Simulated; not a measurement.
# Charge state 0 of H_i (6-fold void) in AlH3 (R-3c), part 2 of 2

Aim: the structure, spin and electronic states of H_i (6-fold void) in AlH3 (R-3c) with charge 0. The model is a cell of 64 host atoms with 1 H put in.

Plane-wave PAW DFT, PBEsol; relaxation and single points of a defect supercell.

So far. Step 2 (Relaxation, PBEsol): Among the atoms that came to bonding distance: H15–H65 0.86 Å (from 1.71).

## (3) Levels and charges at this geometry

Level of this step: plane-wave PAW DFT, PBEsol; single point of a neutral defect supercell on the structure relaxed with PBEsol.

This run also reports how far each state near the gap is spread, and the spin density at the nuclei.

File q0_M1.point/input.yaml:

```yaml
crystal:
  checkpoint: "../q0_M1.relax.run"
  host: checkpoint
basis:
  ecutwfc: 420
  xc_grid: 2
hamiltonian:
  xc: pbesol
kpoints:
  mp_grid: { grid: [1, 1, 1], shift: [0.25, 0.25, 0.25] }
magnetization:
  spin_polarized: true
  initial_magnetization: 1
  spin_locking: { lock_magnetization: hard }
scf:
  occupations: { method: fixed }
  max_iter: 80
output:
  forces: true
  eigenvalues: true
  charged_corrections:
    epsilon: [4.97, 4.97, 5.17]
    static_epsilon: [11.61, 11.61, 14.44]
    defect_position: [0.090567, 0.090567, 0.090567]
  eigenstates: { localisation: true }
  populations: true
  efg: {}
checkpoint:
  read: "../q0_M1.relax.run"
  write: "../q0_M1.point.run"
  compress: false
  write_wavefunctions: false
  write_every: 100000
```

Started as:

```sh
dft run input.yaml --threads 2 --pin off --max-ram 3768MiB --backend cpu --events-out ev --progress --plain --runs-dir out
```

Numbers of over 12 decimals in the logs are rounded to 6 here.

The log of the run:

```text
[...]
crystal.checkpoint: the structure is that of <dir>, a `relax` run, at its step 20: its result, under pbesol at a charge of 0 e; 65 atoms read, 0 with a starting moment; crystal.structure_sha256 for this input is
[...]
Crystal: 65 atoms, lattice volume = 513.518 Å³
Basis set: ecut = 420 eV, 10017 PW (Γ), exchange–correlation on 128×128×128 points (8 copies of the dense FFT grid, shifted against one another)
Bands: 114, of which v1, the nominal top of the filled ones, is band 49 counted from 1 (48 counted from 0)
Symmetry: 1 space group operations
[...]
k-points: 1
[...]
Starting moments: Σ|m| = 1 μB on 65 of 65 sites; this step starts from the density that it was given
[...]
SCF iter   1: F=—  HF=-9156.531243 eV  |F-HF|=—  |Δ(HF+E_count)|=         —  Δρ=1.67e-7 (↑1.67e-7 ↓1.58e-7)  dr2=5.12e-10  dr2_m=4.43e-11  M=1.000 μB ∫|m|=1.081 μB  β_m=0.30  ethr=1.66e-12  ⟨swp⟩=4.0  Hψ=484  notcnv=0
[...]
SCF iter   2: F=-9156.531243 eV  HF=-9156.531243 eV  |F-HF|=6.18e-11  |Δ(HF+E_count)|=  6.73e-11  Δρ=1.22e-7 (↑1.22e-7 ↓1.17e-7)  dr2=2.42e-10  dr2_m=2.48e-11  M=1.000 μB ∫|m|=1.081 μB  ethr=1.00e-12  ⟨swp⟩=1.0  Hψ=236  notcnv=0
SCF 1 converged in 2 iterations: F = -9156.531243 eV  dr2 = 2.42e-10
[...]
SCF converged after 2 iterations
Magnetization: 1.0000 μB (49.0000 up, 48.0000 down)
Absolute magnetization: 1.0834 μB (∫|ρ↑−ρ↓|, with the PAW one-centre terms)
[...]
Per-site moments (μB) at R_I (Å): [(0.0045302, 0.713486), (0.00453394, 0.713498), (0.000621667, 0.713486), [... 62 left out ...]
Free energy (F): -9156.531243 eV
[...]
Internal energy: -9156.531243 eV  (E = F + TS)
E sigma→0 (E₀):  -9156.531243 eV
Fermi energy:    4.109716 (↑ 4.109716, ↓ 1.360490) eV
[...]
--- Forces (eV/Å), atoms counted from 1 ---
  atom   1  Al    -0.00142090     0.00165140     0.00125569
  atom   2  Al     0.00118775    -0.00094217     0.00026531
  [... 12 atoms left out ...]
  atom  15  H      0.00035345    -0.00098885     0.00024008
  atom  16  H      0.00057667     0.00143744     0.00078372
  atom  17  Al    -0.00335781    -0.00341401    -0.00136159
  [... 1 atom left out ...]
  atom  19  H      0.00025128     0.00028054    -0.00012821
  [... 2 atoms left out ...]
  atom  22  H     -0.00077807    -0.00101140     0.00141615
  [... 10 atoms left out ...]
  atom  33  Al    -0.00065976     0.00207939     0.00057062
  [... 2 atoms left out ...]
  atom  36  H     -0.00011489     0.00042322    -0.00017637
  atom  37  H     -0.00037515    -0.00081067    -0.00043658
  [... 27 atoms left out ...]
  atom  65  H      0.00057487     0.00144395    -0.00068257
  max |Σ_I F_I| component: 1.52e-6 eV/Å
--- PAW observables at the nuclei: V_zz in 10²¹ V/m², potentials from the cell's mean, atoms counted from 1 ---
  [... 2 lines on atoms farther from the defect left out ...]
  atom   2  Al V_zz =    +0.601440   η = 0.2041   by run symmetry: allowed
            electrostatic potential = -1224.011812 V   contact ρ = 10040.010583 e/Å³   contact ρ_s (e/Å³): all electrons +0.655521, valence +0.657362
  [... 24 lines on atoms farther from the defect left out ...]
  atom  15  H  V_zz =    +1.593895   η = 0.3958   by run symmetry: allowed
[...]
atom  16  H  V_zz =    +1.154705   η = 0.1942   by run symmetry: allowed
[...]
atom  17  Al V_zz =    +0.556048   η = 0.5584   by run symmetry: allowed
[...]
atom  19  H  V_zz =    +1.141933   η = 0.2133   by run symmetry: allowed
[...]
atom  22  H  V_zz =    +1.155248   η = 0.2328   by run symmetry: allowed
[...]
atom  33  Al V_zz =    +0.549635   η = 0.4145   by run symmetry: allowed
[...]
atom  36  H  V_zz =    +1.138754   η = 0.2193   by run symmetry: allowed
[...]
atom  37  H  V_zz =    +1.155819   η = 0.2323   by run symmetry: allowed
[...]
atom  65  H  V_zz =    +1.567606   η = 0.0136   by run symmetry: allowed
[...]
--- Band table (eV) ---
[...]
--- Löwdin populations: 65 sites ---
  site symbol       q [e]    m [muB]
     0     Al      2.3401     0.0359
     1     Al      2.3400     0.0359
  [... 12 atoms left out ...]
    14      H      1.0665    -0.0036
    15      H      1.2130    -0.0021
    16     Al      2.3182     0.0202
  [... 1 atom left out ...]
    18      H      1.2131     0.0011
  [... 2 atoms left out ...]
    21      H      1.2085    -0.0030
  [... 10 atoms left out ...]
    32     Al      2.3284     0.0331
  [... 2 atoms left out ...]
    35      H      1.2107     0.0001
    36      H      1.2085    -0.0030
  [... 27 atoms left out ...]
    64      H      0.9561     0.1730
  spilling = 0.009164 (of n_electrons = 97.000000)
```

Elapsed: 18 s, on 2 threads of Intel Xeon Platinum 8259CL at 2.50GHz (Skylake/Cascade Lake), shared host; peak memory 1 GiB.

From eigenstates.tsv, first k-point; energies on the run's zero. The participation number counts the atoms that a state is spread over, of 65; bands count from 0.

```csv
spin,band,energy (eV),occupation,participation,largest share on,share
down,42,0.970,1.00,38.8,H27,0.06
down,43,1.028,1.00,27.2,H55,0.13
down,44,1.246,1.00,36.3,H7,0.05
down,45,1.304,1.00,39.0,H36,0.05
down,46,1.337,1.00,46.8,H39,0.04
down,47,1.361,1.00,42.8,H35,0.05
down,48,4.493,0.00,40.4,H65,0.06
down,49,4.709,0.00,50.9,Al57,0.04
down,50,5.220,0.00,61.1,Al34,0.02
down,51,5.242,0.00,61.0,Al41,0.02
down,52,5.640,0.00,52.6,H65,0.03
up,43,0.999,1.00,28.6,H55,0.12
up,44,1.226,1.00,36.5,H7,0.05
up,45,1.280,1.00,39.4,H16,0.05
up,46,1.318,1.00,45.8,H39,0.04
up,47,1.341,1.00,43.2,H35,0.05
up,48,4.110,1.00,24.7,H65,0.11
up,49,4.603,0.00,50.0,Al57,0.04
up,50,5.186,0.00,60.0,Al34,0.03
up,51,5.194,0.00,59.2,Al17,0.03
up,52,5.539,0.00,53.2,Al1,0.03
up,53,6.088,0.00,54.8,Al2,0.03
```

Under PBEsol at one point at (¼, ¼, ¼), the highest filled state is spin up, spread over 25 of 65 atoms, and the lowest empty one, 0.38 eV above it, is spin down, spread over 40 of 65 atoms.

Löwdin populations of the atoms near the centre, and their excess over far atoms of the same element, which can also hold differences between inequivalent host sites (the log counts sites from 0):

```csv
atom,distance from the centre (Å),electrons,excess
H65,0.83,0.956,-0.251
H15,1.34,1.066,-0.141
H22,1.71,1.208,0.001
H37,1.74,1.209,0.001
H36,1.83,1.211,0.004
H19,1.85,1.213,0.006
H16,1.85,1.213,0.006
Al2,2.14,2.340,0.011
```

The atoms' spheres hold 0.22 of the 1 μB, none over 0.04 μB.

Isotropic hyperfine couplings from the contact spin densities (Fermi contact term with core polarisation, no dipolar part), the largest:

```csv
atom,isotope,distance from the centre (Å),contact spin density (e/Å³),A (MHz)
Al9,27Al,2.60,1.71,295.4
Al34,27Al,3.17,1.70,294.3
H65,1H,0.83,0.426,282.2
Al10,27Al,3.10,0.670,115.8
Al33,27Al,2.55,0.667,115.3
Al2,27Al,2.14,0.656,113.2
Al1,27Al,3.73,0.655,113.2
Al42,27Al,4.84,0.431,74.4
Al41,27Al,4.81,0.430,74.3
Al58,27Al,5.32,0.375,64.7
```

## (4) One more run at this charge

The first relaxation is repeated from another random start, with a change in its input.

File q0_M1.try0/input.yaml:

```yaml
crystal:
  lattice:
    - [4.3454533, 2.50884866, 7.85045451]
    - [-4.3454533, 2.50884866, 7.85045451]
    - [0.0, -5.01769723, 7.85045454]
  atoms:
    - { symbol: Al, position: [0.25, 0.25, 0.25] }
    - { symbol: Al, position: [0.0, 0.0, 0.0] }
[... 6 atom lines left out ...]
    - { symbol: Al, position: [0.25, 0.25, 0.75] }
[... 5 atom lines left out ...]
    - { symbol: H, position: [0.29879403, 0.125, 0.95120597] }
    - { symbol: H, position: [0.04879403, 0.20120597, 0.875] }
    - { symbol: Al, position: [0.25, 0.75, 0.25] }
[... 1 atom line left out ...]
    - { symbol: H, position: [0.20120597, 0.875, 0.04879403] }
[... 2 atom lines left out ...]
    - { symbol: H, position: [0.125, 0.95120597, 0.29879403] }
[... 10 atom lines left out ...]
    - { symbol: Al, position: [0.75, 0.25, 0.25] }
[... 2 atom lines left out ...]
    - { symbol: H, position: [0.875, 0.04879403, 0.20120597] }
    - { symbol: H, position: [0.95120597, 0.29879403, 0.125] }
[... 1 atom line left out ...]
    - { symbol: H, position: [0.79879403, 0.125, 0.45120597] }
[... 25 atom lines left out ...]
    - { symbol: H, position: [0.090567, 0.090567, 0.090567] }
  host:
    repeats: [2, 2, 2]
    atoms:
      - { symbol: Al, position: [0.5, 0.5, 0.5] }
      - { symbol: Al, position: [0.0, 0.0, 0.0] }
      # ... 6 more atoms of the perfect host
basis:
  ecutwfc: 420
  xc_grid: 2
hamiltonian:
  xc: pbesol
kpoints:
  mp_grid: { grid: [1, 1, 1], shift: [0.25, 0.25, 0.25] }
magnetization:
  spin_polarized: true
  initial_magnetization: 1
  spin_locking: { lock_magnetization: hard }
scf:
  occupations: { method: fixed }
  max_iter: 80
output:
  forces: true
  charged_corrections:
    epsilon: [4.97, 4.97, 5.17]
    static_epsilon: [11.61, 11.61, 14.44]
    defect_position: [0.090567, 0.090567, 0.090567]
relax:
  f_tol: 0.02
  max_steps: 40
  random_displacement: { amplitude: 0.08, seed: 6341 }
  constraints:
    - { sites: [4, 5, 6, 24, 25, 27, 28, 31, 40, 41, 42, 43, 45, 48, 49, 50, 54, 55, 56, 57], fix: xyz }
```

The log of the run:

```text
[...]
Crystal: 65 atoms, lattice volume = 513.518 Å³
Basis set: ecut = 420 eV, 10017 PW (Γ), exchange–correlation on 128×128×128 points (8 copies of the dense FFT grid, shifted against one another)
Bands: 114, of which v1, the nominal top of the filled ones, is band 49 counted from 1 (48 counted from 0)
Symmetry: 1 space group operations
k-points: 1
[...]
Starting moments: Σ|m| = 1 μB on 65 of 65 sites
[...]
SCF iter   1: F=—  HF=-9164.536240 eV  |F-HF|=—  |Δ(HF+E_count)|=         —  Δρ=4.41e-2 (↑4.35e-2 ↓4.41e-2)  dr2=2.93e1  dr2_m=1.46e-1  M=1.000 μB ∫|m|=1.010 μB  β_m=0.30  ethr=3.10e-3  ⟨swp⟩=4.0  Hψ=758  notcnv=0  defer=122
[...]
SCF iter   7: F=-9154.804775 eV  HF=-9154.804775 eV  |F-HF|=1.32e-7  |Δ(HF+E_count)|=   9.16e-6  Δρ=5.57e-6 (↑5.57e-6 ↓4.23e-6)  dr2=6.00e-7  dr2_m=1.75e-8  M=1.000 μB ∫|m|=1.075 μB  ethr=1.03e-8  ⟨swp⟩=3.0  Hψ=430  notcnv=0
SCF 1 converged in 7 iterations: F = -9154.804775 eV  dr2 = 6.00e-7
[...]
relax step   1: F+E_penalty+E_count = -9154.80477518 eV  Δ(F+E_penalty+E_count) = +0.000e0 eV  max|allowed force component| = 1.702e0 eV/Å  Δτ_max = 0.0000 Å  (7 SCF iters, dr2 threshold 1.00e-5 eV, accepted)
[...]
relax step   2: F+E_penalty+E_count = -9155.95321346 eV  Δ(F+E_penalty+E_count) = -1.148e0 eV  max|allowed force component| = 4.611e-1 eV/Å  Δτ_max = 0.1949 Å  (5 SCF iters, dr2 threshold 1.00e-4 eV, accepted)
[...]
atom   2  Al     0.00004432     0.00148555     0.00131705
  [... 6 atoms left out ...]
  atom   9  Al    -0.00166266    -0.00179756     0.00119081
  [... 5 atoms left out ...]
  atom  15  H     -0.00251975    -0.00005877    -0.00006729
  atom  16  H      0.00008847    -0.00057959    -0.00083614
  [... 2 atoms left out ...]
  atom  19  H     -0.00060096     0.00025684     0.00003531
  [... 2 atoms left out ...]
  atom  22  H     -0.00061951     0.00061182     0.00067298
  [... 10 atoms left out ...]
  atom  33  Al    -0.00029839    -0.00281362    -0.00118084
  [... 2 atoms left out ...]
  atom  36  H     -0.00003438     0.00012139     0.00004863
  atom  37  H      0.00051672     0.00096915     0.00036940
  [... 27 atoms left out ...]
  atom  65  H      0.00069051     0.00303897    -0.00033127
  max |Σ_I F_I| component: 5.03e-6 eV/Å
--- Band table (eV) ---
[...]
--- Relaxed structure (17 steps of the walk, 16 accepted, 0 SCFs on fresh bases) ---
  F+E_penalty+E_count = -9156.50184617 eV   max|allowed force component| = 3.039e-3 eV/Å
  atoms:
    - { symbol: Al, position: [0.249322, 0.249865, 0.250043] }
    - { symbol: Al, position: [-0.000399, 0.000333, 0.000353] }
    [... 6 atoms left out ...]
    - { symbol: Al, position: [0.252499, 0.252183, 0.740033] }
    [... 5 atoms left out ...]
    - { symbol: H, position: [0.245232, 0.125248, 1.003380] }
    - { symbol: H, position: [0.051161, 0.201581, 0.872412] }
    [... 2 atoms left out ...]
    - { symbol: H, position: [0.201398, 0.872843, 0.049744] }
    [... 2 atoms left out ...]
    - { symbol: H, position: [0.119371, 0.950265, 0.301644] }
    [... 10 atoms left out ...]
    - { symbol: Al, position: [0.745692, 0.250916, 0.253042] }
    [... 2 atoms left out ...]
    - { symbol: H, position: [0.874344, 0.049035, 0.203459] }
    - { symbol: H, position: [0.946831, 0.300273, 0.129894] }
    [... 27 atoms left out ...]
    - { symbol: H, position: [0.146639, 0.124123, 0.103608] }
[key lines of the parts left out:]
SCF converged after 6 iterations
Magnetization: 1.0000 μB (49.0000 up, 48.0000 down)
Free energy (F): -9156.501846 eV
Fermi energy:    4.066258 (↑ 4.066258, ↓ 1.354963) eV
```

Elapsed: 1.9 min, on 2 threads; peak memory 0.96 GiB.

The run converged with other settings, drawn as a test and not checked for convergence; the results below rest on the first set.

What was changed: neighbours alone relax (within 4.5 A).

Its energy stands 0.029 eV above that of the sound run.

From the caveats of place-levels on the PBEsol run of this state at one point at (¼, ¼, ¼), each cut to its opening words:

- charge 0 (1 μB): its displacements don't fall off away from the defect: farther atoms stand 0.021 Å off the host's places
- charge 0 (1 μB): flagged: stability check not made

## (5) Results

```
charge                                                                 : 0
total moment                                                           : 1.00 μB, locked in the input
energy gained in the first finished relaxation of this state as set up : 2.12 eV, from the start as set up
largest displacement from the places given at the start                : 0.83 Å
neighbours of H65                                                      : H 0.86, H 1.66, H 1.66, H 2.37, H 2.37, H 2.38, H 2.38 Å
highest filled state at the first k-point                              : spin up, spread over 25 of 65 atoms
lowest empty state at the first k-point                                : 0.38 eV above it, spin down, spread over 40 of 65 atoms
largest contact hyperfine coupling                                     : 295 MHz (27Al, Al9)
```

**Reading.** At charge 0 the cell relaxes by 2.12 eV from its start (a figure that depends in part on that start) in its first finished relaxation; after the last one (PBEsol) atoms stand up to 0.83 Å from the places given at the start; at the first k-point the highest filled state is spread over 25 of 65 atoms and the lowest empty one lies 0.38 eV above it. place-levels (PBEsol) holds charge 0 at 1 μB, and puts (+1/0) at 2.84 eV (no change of the lowest state) and (0/−1) at 2.29 eV (no change of the lowest state) above the valence top, with a gap of 2.33 eV. The energy fell by 2.123 eV from the randomly displaced start; against the sites as typed, H65 ends farthest off, by 0.83 Å, once the mean shift is taken out. H65 ends 0.83 Å from where it was put, so the defect's name tells the start alone. Limits: one k-point off the zone centre stands for the whole zone; the images are only 8.7 Å apart; PBEsol makes the gap too small and tends to spread out bound carriers.

[Logs are printed without paths, hosts, clocks, repeated set-up lines and the standing remarks that a program may print on its own settings, such as how far it seeks lower states.]

[Hosts, paths, dates, database ids (printed as entryN), source tags and the programs' standing remarks are cut or masked in the printed files.]

[A defect's name tells the site on which it was built; relaxed atoms can leave that site.]

[For some hosts the program warned that the k-mesh of the response run may be too coarse for force constants and the static dielectric constant; such warnings are not shown here.]
